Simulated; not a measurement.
# Monolayer T-CdCl2 in a field along the normal: induced dipole (PBEsol)

A gate puts a field across monolayer T-CdCl2. How large is the induced dipole, and what happens to the gap?

All values are computed: unnamed code, PBEsol, plane waves, no spin–orbit coupling; sawtooth field with a dipole correction, atoms held at their zero-field places, cell area 12.84 Å². The field is the one in the vacuum. Energy changes count from the zero-field run.

| field (V/Å) | dipole (e·Å) | energy change (meV) | gap on the path (eV) |
| --- | --- | --- | --- |
| 0.05 | 0.014 | -0.3 | 3.99 |
| 0.1 | 0.028 | -1.4 | 3.99 |
| 0.2 | 0.056 | -5.6 | 3.98 |
| 0.3 | ? | ? | ? |
| 0.4 | 0.112 | -22.3 | 3.96 |

**Fit.** A least-squares line through the shown values, as rounded, is dipole = 0.000 + 0.28 × field (V/Å); it misses them by 0.000 e·Å at most. The fit misses the rows by 0.000 e·Å on average, and their plain mean by 0.032 e·Å, so the fit does better. The slope is the electronic polarisability of the cell, α = 0.28 e·Å²/V. It also sets the energy, −αF²/2 for a sheet without a dipole of its own: -22.4 meV at 0.4 V/Å. From the weakest to the strongest field the gap on the path changes by -0.03 eV.

**The withheld row.** The prediction is 0.000 + 0.28 × (0.3) = 0.084 e·Å. The run gave dipole 0.084 e·Å, energy change -12.5 meV, gap on the path 3.97 eV. The miss in dipole is +0.000 e·Å, within the scatter of the fitted rows. The mean of the shown rows would have missed by +0.031 e·Å.

Ions don't move, so the lattice part of the screening is missing; semilocal functionals overestimate polarisabilities somewhat.

Wall times in the study that this comes from, which may hold more runs than are used here (CdCl2, 3 atoms, cutoff 420 eV), all on 4 threads of Arm Neoverse V2, shared host:

| run | level | k-mesh | runs | wall time |
| --- | --- | --- | --- | --- |
| relaxation of atoms | PBEsol+D3(BJ) | 6×6×1 | 1 | 2.4 s |
| SCF, states at listed k-points and DOS | PBEsol | 12×12×1 | 1 | 3.6 s |
| SCF and bands | PBEsol | 12×12×1 | 5 | 6.7 to 6.8 s each |
